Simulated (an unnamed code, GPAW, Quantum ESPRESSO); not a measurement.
# Monolayer SrHI: surface electronic structure, part 2 of 7

Aim: the bands that angle-resolved photoemission would see on monolayer SrHI, and the vacuum level. Spin–orbit coupling is left out of the bands unless a step names it.

unnamed code, Quantum ESPRESSO 7.5 and GPAW 26.7.0; DFT, LDA, plane-wave PAW, default files, scalar-relativistic (the session's first sound run).

So far, gap on the k-mesh (eV): step 2 (the crystal that the slab is cut from) 2.05.

## Step 4: Layer-resolved bands, DOS and potential

The main run: bands along the zone's path, the projected DOS and the planar potential.

input.yaml reads:

```yaml
crystal:
  lattice:
    - [4.371, 0.0, 0.0]
    - [0.0, 4.371, 0.0]
    - [0.0, 0.0, 20.07]
  atoms:
    - { symbol: I, position: [0.5, 0.0, 0.6244722024] }
    - { symbol: Sr, position: [0.0, 0.5, 0.5562451145] }
    - { symbol: H, position: [0.5, 0.5, 0.5] }
    - { symbol: H, position: [0.0, 0.0, 0.5] }
    - { symbol: Sr, position: [0.5, 0.0, 0.4437548855] }
    - { symbol: I, position: [0.0, 0.5, 0.3755277976] }
kpoints:
  mp_grid: { grid: [6, 6, 1] }
scf:
  occupations: { method: fermi_dirac, width: 0.02 }
  n_extra_bands: 10
hamiltonian:
  xc: lda
  pseudopotentials: { kind: paw }
output:
  forces: true
  write_potential: true
  volumetric_format: []
  efg: { contact_densities: true }
  dos:
    projected: true
    de: 0.05
    e_range: [-30, 12]
    method: { smearing: { sigma: 0.12, scheme: gaussian } }
  eigenstates:
    kpoints:
      - [0.5, 0.5, 0.0]
      - [0.475, 0.475, 0.0]
      - [0.45, 0.45, 0.0]
      - [0.425, 0.425, 0.0]
      - [0.4, 0.4, 0.0]
      - [0.375, 0.375, 0.0]
      # [... 40 more points ...]
      - [0.5, 0.42857143, 0.0]
      - [0.5, 0.46428571, 0.0]
    e_range: [-8.0, 6.0]
    unfold:
      supercell_matrix: [[1, 0, 0], [0, 1, 0], [0, 0, 1]]
      layers:
        axis: 3
        edges: [0.176226, 0.443755, 0.443855, 0.556145, 0.556245, 0.823774]
```

The run is started by

```bash
> dft run input.yaml --threads 4 --pin off --max-ram 12288MiB --backend cpu --events-out ev --progress --plain --runs-dir out
```

Numbers of over 12 decimals in the logs are rounded to 6 here.

What it wrote:

```text
[...]
Crystal: 6 atoms, lattice volume = 383.450 Å³
Basis set: ecut = 420 eV, 7563 PW (Γ)
Bands: 38, of which v1, the nominal top of the filled ones, is band 28 counted from 1 (27 counted from 0)
Symmetry: 16 space group operations
[...]
k-points: 10 of 36
[...]
SCF iter   1: F=—  HF=-21638.716381 eV  |F-HF|=—  |Δ(HF+E_count)|=         —  Δρ=4.29e-3  dr2=4.99e-2  ethr=1.77e-3  ⟨swp⟩=16.1  Hψ=2900  notcnv=0  defer=1
[...]
SCF iter   7: F=-21638.702339 eV  HF=-21638.702339 eV  |F-HF|=3.46e-8  |Δ(HF+E_count)|=   8.26e-8  Δρ=1.83e-6  dr2=5.33e-8  ethr=1.79e-10  ⟨swp⟩=20.6  Hψ=3634  notcnv=0
SCF 1 converged in 7 iterations: F = -21638.702339 eV  dr2 = 5.33e-8
[...]
SCF converged after 7 iterations
Free energy (F): -21638.702339 eV
[...]
Internal energy: -21638.702339 eV  (E = F + TS)
E sigma→0 (E₀):  -21638.702339 eV
Fermi energy:    0.478611 eV
[...]
--- Forces (eV/Å), atoms counted from 1 ---
  atom   1  I      0.00000000     0.00000000     0.09158570
  atom   2  Sr     0.00000000     0.00000000     0.03943626
  atom   3  H      0.00000000     0.00000000     0.00000000
  atom   4  H      0.00000000     0.00000000    -0.00000000
  atom   5  Sr     0.00000000     0.00000000    -0.03943626
  atom   6  I      0.00000000     0.00000000    -0.09158570
  max |Σ_I F_I| component: 1.39e-17 eV/Å
[...]
atom   1  I  V_zz =    -6.081443   η = 0.0000   by run symmetry: allowed
            electrostatic potential = -8879.841563 V   contact ρ = 1597645.893970 e/Å³
  atom   2  Sr V_zz =    +4.573337   η = 0.0000   by run symmetry: allowed
            electrostatic potential = -5500.247726 V   contact ρ = 399265.253171 e/Å³
  atom   3  H  V_zz =    -0.102272   η = 0.0000   by run symmetry: allowed
            electrostatic potential = -35.744619 V   contact ρ = 2.661122 e/Å³
  atom   4  H  V_zz =    -0.102272   η = 0.0000   by run symmetry: allowed
            electrostatic potential = -35.744619 V   contact ρ = 2.661122 e/Å³
  atom   5  Sr V_zz =    +4.573337   η = 0.0000   by run symmetry: allowed
            electrostatic potential = -5500.247726 V   contact ρ = 399265.253171 e/Å³
  atom   6  I  V_zz =    -6.081443   η = 0.0000   by run symmetry: allowed
            electrostatic potential = -8879.841563 V   contact ρ = 1597645.893970 e/Å³
--- Band table (eV; the first three rows and the last of 10) ---
  k-point 0: bands = [... 24 lower, -2.3804, -2.3072, -2.3072, -1.4339, 2.2037, 2.6222, 3.1163, 3.1728, ... 6 higher]
  k-point 1: bands = [... 24 lower, -2.4084, -2.3340, -2.3296, -1.3086, 2.5076, 2.5255, 2.9369, 3.3176, ... 6 higher]
  k-point 2: bands = [... 24 lower, -2.4546, -2.3922, -2.1877, -1.4496, 2.6459, 2.8061, 2.8621, 3.4684, ... 6 higher]
  k-point 9: bands = [... 24 lower, -2.8859, -2.8859, -2.4011, -2.4011, 2.4784, 2.4784, 4.2397, 4.2397, ... 6 higher]
```

Elapsed: 7 s, on 4 threads of AMD EPYC 9R14 (Zen 4), shared host; peak memory 0.91 GiB.

Numbers from this step:

```
free energy                                                         : -21638.7023 eV
Fermi energy                                                        : 0.4786 eV
share of occupied states in no projected shell                      : 0.0172 of the occupied states in the window
upper vacuum level less the lowest empty level (Kohn–Sham affinity) : 2.517 eV
```

A(k,E), total over k along the path and E. Zero: valence-band maximum.

Ten even steps from '0' (0.03 eV⁻¹) to '9' (5.69 eV⁻¹), each cell a mean:
```
223665345445664434642224764222
443346643333333367521124211344
002233576556666754478986554200
112444457876666444677665554311
432111112344444443210000001234
000000000000110000000000000000
000000000000000000000000000000
000000000000000000000000000000
000000000000000000000000000000
000000000000000000000000000000
000000001100000000000000000000
000012222222222222221111000000
223332222234443333344544444322
654433335788887655555555323456
555668998543334554444445788655
888764211000000122110001135788
111112211000000001233334432111
000000011222222221122211000000
000000000000000000000000000000
000000000000000000000000000000
000000000000000000000000000000
000000000000000000000000000000
```
Columns: k along the path (Å⁻¹) from 0 to 2.45; rows upwards: E (eV) from -5.94 to 6.10.

A(k,E), top over k along the path and E. Zero: valence-band maximum.

Ten even steps from '0' (0.01 eV⁻¹) to '9' (2.43 eV⁻¹), each cell a mean:
```
112454333334443323532123653211
232234432222222246311123211232
001222355444444543356764333100
012333335655444323455444443210
332111111233333332100000000233
000000000000100000000000000000
000000000000000000000000000000
000000000000000000000000000000
000000000000000000000000000000
000000000000000000000000000000
000000000000000000000000000000
000001111112222111111110000000
011111111234543332233333222110
333222236888777655555555322233
555568997533234554444445787655
988764210000000012100000125789
111111110000000001222233331111
000000000111111111111110000000
000000000000000000000000000000
000000000000000000000000000000
000000000000000000000000000000
000000000000000000000000000000
```
Columns: k along the path (Å⁻¹) from 0 to 2.45; rows upwards: E (eV) from -5.94 to 6.10.

A(k,E), middle over k along the path and E. Zero: valence-band maximum.

Values in eV⁻¹, 12 rows by 16 columns, each cell a mean:
```
0.73 0.86 1.29 0.90 0.69 0.52 0.47 0.44 0.65 0.95 0.54 0.36 0.74 0.81 0.61 0.73
0.18 0.52 0.77 1.06 1.23 1.34 1.63 1.49 1.13 0.98 1.54 1.71 1.49 1.23 0.65 0.17
0.49 0.43 0.37 0.54 0.63 0.63 0.47 0.57 0.75 0.71 0.36 0.20 0.19 0.19 0.42 0.49
0.04 0.04 0.04 0.04 0.05 0.06 0.06 0.06 0.06 0.05 0.04 0.04 0.04 0.04 0.04 0.04
0.03 0.03 0.03 0.03 0.03 0.03 0.03 0.03 0.03 0.03 0.03 0.03 0.03 0.03 0.03 0.03
0.04 0.04 0.05 0.08 0.13 0.11 0.08 0.09 0.12 0.10 0.07 0.06 0.05 0.05 0.04 0.04
0.31 0.49 0.57 0.55 0.46 0.37 0.33 0.34 0.41 0.59 0.76 0.80 0.77 0.73 0.51 0.31
1.35 1.01 0.73 0.64 0.71 0.80 0.84 0.83 0.68 0.56 0.51 0.52 0.59 0.71 1.03 1.35
0.40 0.53 0.64 0.45 0.23 0.17 0.17 0.18 0.28 0.33 0.24 0.19 0.27 0.47 0.49 0.40
0.04 0.05 0.10 0.33 0.47 0.51 0.51 0.51 0.49 0.44 0.45 0.47 0.37 0.13 0.05 0.04
0.01 0.02 0.02 0.02 0.03 0.04 0.05 0.05 0.04 0.03 0.03 0.03 0.02 0.02 0.02 0.01
0.01 0.01 0.01 0.01 0.01 0.01 0.01 0.01 0.01 0.01 0.01 0.01 0.01 0.01 0.01 0.01
```
Columns: k along the path (Å⁻¹) from 0 to 2.45; rows upwards: E (eV) from -5.94 to 6.10.

Peaks of A(k,E) at the labelled points: for each region the eleven nearest the zero at most, each over 6 % of that point's highest, and the highest may be left out; weight and spread sum the levels within three half widths or 0.3 eV, so near peaks share levels. Peaks of the spectral function, the first 40 of 59 rows:

| point | weight on | E (eV) | A (1/eV) | weight near the peak | rms spread of levels (eV) |
| --- | --- | --- | --- | --- | --- |
| M | total | -2.32 | 8.516 | 4 | 0.024 |
| M | total | -1.6 | 4.985 | 2 | 0 |
| M | total | -1.12 | 4.758 | 2 | 0 |
| M | total | 3.76 | 4.319 | 2 | 0 |
| M | total | 5.52 | 4.477 | 2 | 0 |
| M | top | -2.32 | 3.824 | 1.811 | 0.024 |
| M | top | -1.6 | 1.965 | 0.827 | 0 |
| M | top | -1.14 | 0.733 | 0.241 | 0 |
| M | top | 3.76 | 1.522 | 0.706 | 0 |
| M | top | 5.52 | 1.393 | 0.621 | 0 |
| M | middle | -2.32 | 0.865 | 0.377 | 0.021 |
| M | middle | -1.58 | 1.055 | 0.344 | 0 |
| M | middle | -1.12 | 3.3 | 1.517 | 0 |
| M | middle | 3.76 | 1.272 | 0.586 | 0 |
| M | middle | 5.52 | 1.685 | 0.755 | 0 |
| Γ | total | -3.48 | 2.195 | 1 | 0 |
| Γ | total | -1.96 | 2.594 | 1 | 0 |
| Γ | total | -1.46 | 3.352 | 5 | 0.174 |
| Γ | total | -1.06 | 8.378 | 5 | 0.174 |
| Γ | total | -0.16 | 2.412 | 1 | 0 |
| Γ | total | 3.5 | 2.607 | 2 | 0.209 |
| Γ | total | 3.9 | 2.973 | 2 | 0.209 |
| Γ | total | 4.44 | 6.877 | 4 | 0.158 |
| Γ | total | 4.78 | 3.693 | 5 | 0.275 |
| Γ | total | 5.1 | 3.114 | 2 | 0.16 |
| Γ | total | 5.98 | 4.626 | 3 | 0.126 |
| Γ | top | -3.48 | 0.438 | 0.193 | 0 |
| Γ | top | -1.96 | 1.04 | 0.424 | 0 |
| Γ | top | -1.06 | 3.943 | 2.015 | 0.09 |
| Γ | top | -0.16 | 0.836 | 0.335 | 0 |
| Γ | top | 3.5 | 0.963 | 0.831 | 0.208 |
| Γ | top | 3.9 | 1.243 | 0.831 | 0.208 |
| Γ | top | 4.42 | 1.851 | 1.093 | 0.169 |
| Γ | top | 4.78 | 1.062 | 1.346 | 0.276 |
| Γ | top | 5.1 | 0.833 | 0.557 | 0.159 |
| Γ | top | 5.98 | 1.656 | 1 | 0.115 |
| Γ | middle | -3.48 | 1.317 | 0.613 | 0 |
| Γ | middle | -1.94 | 0.518 | 0.15 | 0 |
| Γ | middle | -1.48 | 1.859 | 0.915 | 0.106 |
| Γ | middle | -0.16 | 0.739 | 0.33 | 0 |

The DOS has structure finer than the step of the table below, so its rows give means over 1 eV, whole bins alone (the curve runs from -17.9 to 5.63 eV). Peaks (eV: height): total -15.8: 29.6, -11.6: 13.1, -1.6: 13.8, 4.1: 9.65; I 5p -1.6: 12.4, -1.1: 5.59; I 5s -11.5: 12.4; H 1s -3.2: 0.951, -1.8: 1.17, -1.0: 3.69, -0.2: 1.09; Sr 5s -3.2: 0.825, -2.6: 0.535, 4.0: 2.25, 4.5: 1.43.

* holds the states left over by the projection beside any projected weight of its own. The DOS by E, zero at the valence-band maximum; means over each step; 7 of 8 lines; values in states/eV/cell:

| E (eV) | total | I 5p | I 5s | H 1s | Sr 5s | Sr 4d* | Sr 5p |
| --- | --- | --- | --- | --- | --- | --- | --- |
| -17 | 0 | 0 | 0 | 0 | 0 | 0 | 0 |
| -16 | 11.8 | 0.0554 | 0.0473 | 0.0918 | 0.0335 | 0 | 0 |
| -15 | 0.195 | 6.5e-4 | 3.0e-4 | 4.2e-5 | 2.4e-4 | 0 | 0 |
| -14 | 0 | 0 | 0 | 0 | 0 | 0 | 0 |
| -13 | 0 | 0 | 0 | 0 | 0 | 0 | 0 |
| -12 | 2.42 | 0.00157 | 2.26 | 5.6e-4 | 0.119 | 0.00233 | 0.0384 |
| -11 | 1.58 | 0.00134 | 1.51 | 1.9e-4 | 0.0330 | 0.00198 | 0.0241 |
| -10 | 0 | 0 | 0 | 0 | 0 | 0 | 0 |
| -9 | 0 | 0 | 0 | 0 | 0 | 0 | 0 |
| -8 | 0 | 0 | 0 | 0 | 0 | 0 | 0 |
| -7 | 0 | 0 | 0 | 0 | 0 | 0 | 0 |
| -6 | 0 | 0 | 0 | 0 | 0 | 0 | 0 |
| -5 | 0 | 0 | 0 | 0 | 0 | 0 | 0 |
| -4 | 0.0928 | 0.0309 | 0.00410 | 0.0315 | 0.0237 | 9.7e-4 | 0.00161 |
| -3 | 2.74 | 1.41 | 0.0390 | 0.668 | 0.530 | 0.0436 | 0.0506 |
| -2 | 6.99 | 6.01 | 0.0104 | 0.579 | 0.109 | 0.204 | 0.0719 |
| -1 | 4.86 | 3.08 | 0.00216 | 1.48 | 0.0128 | 0.256 | 0.0260 |
| 0 | 1.32 | 0.776 | 0.00435 | 0.458 | 0.0287 | 0.0404 | 0.00934 |
| 1 | 0 | 0 | 0 | 0 | 0 | 0 | 0 |
| 2 | 0 | 0 | 0 | 0 | 0 | 0 | 0 |
| 3 | 0.0334 | 5.1e-5 | 2.7e-5 | 8.8e-6 | 9.0e-4 | 0.0324 | 1.3e-6 |
| 4 | 5.18 | 0.135 | 0.0434 | 0.0645 | 1.05 | 3.89 | 0.00208 |
| 5 | 5.64 | 0.133 | 0.0223 | 0.0407 | 0.439 | 5.00 | 0.00223 |

Simulated valence spectra by photon energy, shown to 13 eV, since a deeper line would dwarf them at some energies; the 100 % can be that line's tail at the edge; this run's widths, added to any smearing of the DOS itself: Gaussian 0.1 eV, Lorentzian 0.2 eV. Intensity against binding energy, zero at the valence-band maximum; values in % of the maximum within 13 eV:

```csv
binding energy (eV),21.2 eV,40.8 eV,150 eV,1486.7 eV,8047.8 eV
-1.0,1.02,1.05,0.633,0.813,0.472
-0.5,2.26,2.29,1.34,1.71,0.995
0.0,17.1,17.2,9.67,12.3,7.22
0.5,23.8,23.5,12.6,14.5,8.31
1.0,60.6,59.8,33.6,40.5,23.3
1.5,79.4,79.3,53.0,74.5,43.6
2.0,57.5,57.6,38.0,53.3,31.2
2.5,31.0,31.4,20.2,27.6,16.4
3.0,20.1,20.7,13.0,16.4,10.0
3.5,9.92,10.4,6.49,7.61,4.85
4.0,1.60,1.70,1.10,1.40,0.848
4.5,0.811,0.895,0.602,0.780,0.464
5.0,0.524,0.610,0.427,0.556,0.328
5.5,0.374,0.466,0.343,0.445,0.262
6.0,0.282,0.384,0.299,0.386,0.228
6.5,0.222,0.335,0.279,0.357,0.212
7.0,0.180,0.306,0.276,0.349,0.210
7.5,0.148,0.293,0.287,0.358,0.221
8.0,0.125,0.292,0.315,0.387,0.246
8.5,0.107,0.303,0.366,0.440,0.292
9.0,0.0922,0.328,0.453,0.533,0.373
9.5,0.0805,0.376,0.613,0.699,0.522
10.0,0.0709,0.467,0.945,1.04,0.843
10.5,-,0.687,1.87,1.98,1.75
11.0,-,1.78,7.05,7.17,6.92
11.5,-,19.4,94.2,94.2,94.2
12.0,-,2.63,10.4,10.5,10.1
12.5,-,1.20,2.47,2.73,2.18
```

Maxima picked by a test of local sharpness, so broad peaks and shoulders can be missing; peaks within 0.45 eV of a curve's cut are left out. Valence peaks, by row:

| photon energy (eV) | binding energy (eV) | height (% of the maximum within 13 eV) | main shell | its share (%) |
| --- | --- | --- | --- | --- |
| 21.2 | 3.093 | 21.71 | I 5p | 67.24 |
| 21.2 | 2.543 | 31.42 | I 5p | 80.76 |
| 21.2 | 1.643 | 100 | I 5p | 88.97 |
| 21.2 | 1.043 | 62.76 | I 5p | 65.39 |
| 21.2 | 0.1933 | 23.13 | I 5p | 63.43 |
| 40.8 | 15.79 | 421.3 | Sr 4p | 99.53 |
| 40.8 | 11.54 | 20.58 | I 5s | 95.28 |
| 40.8 | 3.093 | 22.4 | I 5p | 66.07 |
| 40.8 | 2.543 | 31.88 | I 5p | 80.69 |
| 40.8 | 1.643 | 100 | I 5p | 90.2 |
| 40.8 | 1.043 | 62 | I 5p | 67.1 |
| 40.8 | 0.1933 | 23.1 | I 5p | 64.38 |
| 150 | 15.79 | 313.4 | Sr 4p | 99.41 |
| 150 | 11.54 | 100 | I 5s | 98.76 |
| 150 | 3.093 | 14.04 | I 5p | 72.1 |
| 150 | 1.643 | 67 | I 5p | 92.05 |
| 150 | 1.093 | 35.8 | I 5p | 82.36 |
| 150 | 0.1933 | 12.8 | I 5p | 79.43 |
| 1487 | 15.79 | 453.6 | Sr 4p | 99.56 |
| 1487 | 11.54 | 100 | I 5s | 98.67 |
| 1487 | 3.093 | 17.36 | I 5p | 87.5 |
| 1487 | 1.643 | 94.31 | I 5p | 98.18 |
| 1487 | 1.093 | 45.49 | I 5p | 97.3 |
| 1487 | 0.1933 | 15.83 | I 5p | 96.45 |
| 8048 | 15.79 | 155.9 | Sr 4p | 98.98 |
| 8048 | 11.54 | 100 | I 5s | 99.23 |
| 8048 | 3.093 | 10.71 | I 5p | 83.8 |
| 8048 | 1.643 | 55.29 | I 5p | 98.93 |
| 8048 | 1.093 | 26.33 | I 5p | 99.31 |
| 8048 | 0.1933 | 9.246 | I 5p | 97.54 |

From the valence-band maximum. Table of planar mean, electrostatic potential by z:

| z (Å) | planar mean, electrostatic potential (eV) |
| --- | --- |
| 0.0 | 6.00 |
| 0.5 | 6.00 |
| 1.0 | 6.00 |
| 1.5 | 6.00 |
| 2.0 | 6.00 |
| 2.5 | 6.00 |
| 3.0 | 6.00 |
| 3.5 | 6.00 |
| 4.0 | 6.00 |
| 4.5 | 5.99 |
| 5.0 | 5.97 |
| 5.5 | 5.88 |
| 6.0 | 5.48 |
| 6.5 | 3.78 |
| 7.0 | 0.496 |
| 7.5 | -0.247 |
| 8.0 | -2.63 |
| 8.5 | -6.66 |
| 9.0 | -8.77 |
| 9.5 | -1.98 |
| 10.0 | -0.817 |
| 10.5 | -1.29 |
| 11.0 | -8.30 |
| 11.5 | -7.38 |
| 12.0 | -3.05 |
| 12.5 | -0.412 |
| 13.0 | 0.323 |
| 13.5 | 3.31 |
| 14.0 | 5.37 |
| 14.5 | 5.85 |
| 15.0 | 5.97 |
| 15.5 | 5.99 |
| 16.0 | 6.00 |
| 16.5 | 6.00 |
| 17.0 | 6.00 |
| 17.5 | 6.00 |
| 18.0 | 6.00 |
| 18.5 | 6.00 |
| 19.0 | 6.00 |
| 19.5 | 6.00 |

Window up to 5.6 eV. Shell moments, by row:

| element | shell | occupied states an atom | centre of occupied part (eV) | rms width of occupied part (eV) | centre up to the window's top (eV) | rms width up to the window's top (eV) |
| --- | --- | --- | --- | --- | --- | --- |
| I | 5s | 1.942 | -11.45 | 1.21 | -11.18 | 2.37 |
| I | 5p | 5.686 | -1.738 | 1.237 | -1.586 | 1.559 |
| Sr | 5s | 0.4455 | -4.772 | 4.038 | 0.9376 | 5.027 |
| Sr | 4p | 5.883 | -15.82 | 0.1487 | -15.82 | 0.1487 |
| Sr | 5p | 0.1109 | -4.701 | 4.341 | -4.514 | 4.49 |
| H | 1s | 1.656 | -1.857 | 2.585 | -1.645 | 2.788 |
| Sr | 4d* | 0.2746 | -1.483 | 1.137 | 4.379 | 1.502 |

Recipe: projected DOS times atomic cross section and asymmetry factor (linear light, 54.7° from the polarisation), occupied states only, Fermi edge at 20 K, a Lorentzian width of 0.2 eV growing by 0 eV per eV of binding energy, and a resolution of 0.1 eV. Each atom is damped by exp[−depth/(λ cos θ)], θ = 60° from the normal, λ from the universal curve. Curves are cut 10 eV under the photon energy, above any shell that the free atom's threshold puts out of reach, or at the lower edge of the window: 10.5 eV at 21.2 eV, 17.9 eV at 40.8 eV, 17.9 eV at 150 eV, 17.9 eV at 1486.7 eV and 17.9 eV at 8047.8 eV. A star in tables and legends marks shells that hold the states left over by the projection (1.7 % of the filled ones), a stand-in for orbitals that the files don't project on. Matrix elements of the solid and inelastic losses aren't modelled, nor non-dipole terms, which matter above 3 keV.

How the area divides among the shells (%):

| shell | 21.2 eV | 40.8 eV | 150 eV | 1486.7 eV | 8047.8 eV |
| --- | --- | --- | --- | --- | --- |
| I 5s | 0.0 | 2.4 | 15.3 | 11.4 | 23.7 |
| I 5p | 76.4 | 27.5 | 23.4 | 26.2 | 32.0 |
| Sr 4p | 0.0 | 61.8 | 57.1 | 61.6 | 43.5 |
| H 1s | 19.1 | 7.0 | 1.8 | 0.0 | 0.0 |
| Sr 4d* | 4.4 | 1.0 | 1.6 | 0.4 | 0.0 |

Regions along c: top from 11.2 to 16.5 Å, middle from 8.9 to 11.2 Å. The top region's edge passes close to a layer, so the weights are only a guide.

States with weight above 0.08 nearest the zero at M of the zone, within the window kept, -3.5 to 6.2 eV (levels that the program groups as degenerate share a row):

```
E (eV)  weight, total  weight, top  weight, middle
 -2.34           2.00         0.86            0.28
 -2.29           2.00         0.95            0.09
 -1.61           2.00         0.83            0.34
 -1.12           2.00         0.24            1.52
  3.76           2.00         0.71            0.59
  5.52           2.00         0.62            0.76
```

States with weight above 0.08 nearest the zero at Γ of the zone, within the window kept, -3.5 to 6.2 eV (levels that the program groups as degenerate share a row):

```
E (eV)  weight, total  weight, top  weight, middle
 -3.49           1.00         0.19            0.61
 -1.97           1.00         0.42            0.15
 -1.49           1.00         0.08            0.84
 -1.10           2.00         0.96            0.07
 -1.03           2.00         0.97            0.05
 -0.16           1.00         0.34            0.33
  3.48           1.00         0.37            0.26
  3.90           1.00         0.46            0.07
  4.39           1.00         0.44            0.10
  4.45           2.00         0.34            1.31
```

States with weight above 0.08 nearest the zero at X of the zone, within the window kept, -3.5 to 6.2 eV (levels that the program groups as degenerate share a row):

```csv
E (eV),"weight, total","weight, top","weight, middle"
-3.19,2.00,0.69,0.63
-1.74,2.00,0.78,0.44
-1.18,2.00,0.95,0.10
-0.58,2.00,0.51,0.98
4.40,2.00,0.66,0.67
4.56,2.00,0.47,1.07
4.72,2.00,0.79,0.41
```

The largest force component on a free atom is 0.092 eV/Å. The relaxation held a dispersion term that this run leaves out, so the two needn't agree; the term doesn't enter the levels.

(Part 2 of 7 ends here.)

[Logs are printed without paths, hosts, clocks, repeated set-up lines and the standing remarks that a program may print on its own settings, such as how far it seeks lower states.]

[Hosts, paths, dates, database ids (printed as entryN), source tags and the programs' standing remarks are cut or masked in the printed files.]

[Maps of the electrostatic potential energy from the unnamed code leave out the sawtooth potential of an applied field or a dipole correction, so their vacuum need not be flat; work functions include it.]
